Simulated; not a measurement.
CdMoO4 (I4_1/a), computed twice by G0W0.

The structure is tetragonal, space group I4_1/a (No. 88). Conventional cell: a = 5.156 Å, b = 5.156 Å, c = 11.196 Å, α = 90.00°, β = 90.00°, γ = 90.00°. Nearest to Cd lie 8 O at 2.40 to 2.41 Å. Nearest to Mo lie 4 O at 1.78 Å. Nearest to O lie 1 Mo at 1.78 Å and 2 Cd at 2.40 to 2.41 Å. Farther neighbours and most contacts between anions are not listed.

```cif
data_structure
_symmetry_space_group_name_H-M 'P 1'
_symmetry_Int_Tables_number 1
_cell_length_a 6.6806
_cell_length_b 6.6806
_cell_length_c 6.6806
_cell_angle_alpha 134.601
_cell_angle_beta 134.601
_cell_angle_gamma 66.150
_cell_volume 148.82
loop_
_atom_site_label
_atom_site_type_symbol
_atom_site_fract_x
_atom_site_fract_y
_atom_site_fract_z
_atom_site_occupancy
Cd1 Cd 0.75000 0.25000 0.50000 1
Cd2 Cd 0.00000 0.00000 0.00000 1
Mo3 Mo 0.25000 0.75000 0.50000 1
Mo4 Mo 0.50000 0.50000 0.00000 1
O5 O 0.00696 0.90732 0.58728 1
O6 O 0.65732 0.57004 0.40036 1
O7 O 0.32004 0.41968 0.41272 1
O8 O 0.16968 0.25696 0.59964 1
O9 O 0.74304 0.34268 0.91272 1
O10 O 0.09268 0.67996 0.09964 1
O11 O 0.42996 0.83032 0.08728 1
O12 O 0.58032 0.99304 0.90036 1
```

Geometry: measured cell, ions relaxed with LDA. The runs that relaxed it are not among those shown. PAW set soft_2, made with PBE.

The first (start LDA, 4×4×4 mesh, 816 empty bands, screening to 180 eV; 1 × NVIDIA H100 80GB HBM3 (shared by 6 runs) with 3 threads of AMD EPYC 7R13 (Zen 3), shared host) gave, on its mesh: starting gap 2.30 eV, G0W0 gap 3.88 eV, RPA ε∞ (mean) 4.92, 3.2 min.

The second gave: starting gap 2.30 eV, G0W0 gap 3.82 eV, RPA ε∞ (mean) 4.95, 56 s.

**Question.** What was changed in the input? Choose among start, files, mesh, bands and cutoff, frequency model or another key.

Changed: empty bands from 816 to 379 and screening cutoff (eV) from 180.0 to 108. The starting gap stayed, which rules out the functional and points to the GW step. Other changes could give like numbers; this is the one that was made.

Limits: not at the basis limit; d shell near the gap, gap tends to lie low; no spin-orbit coupling.

[Paths, hosts, dates, memory and timing lines, banners, echoed tables and standing remarks are left out of the program output.]

[Logs are printed without paths, hosts, clocks, repeated set-up lines and the standing remarks that a program may print on its own settings, such as how far it seeks lower states.]

[Runs of the session that timed out or met a known fault of the program may be left out.]

[Cells called generated may have been cut or substituted from an entry of the Crystallography Open Database or the Materials Project.]

[Hosts, paths, dates, database ids (printed as entryN), source tags and the programs' standing remarks are cut or masked in the printed files.]
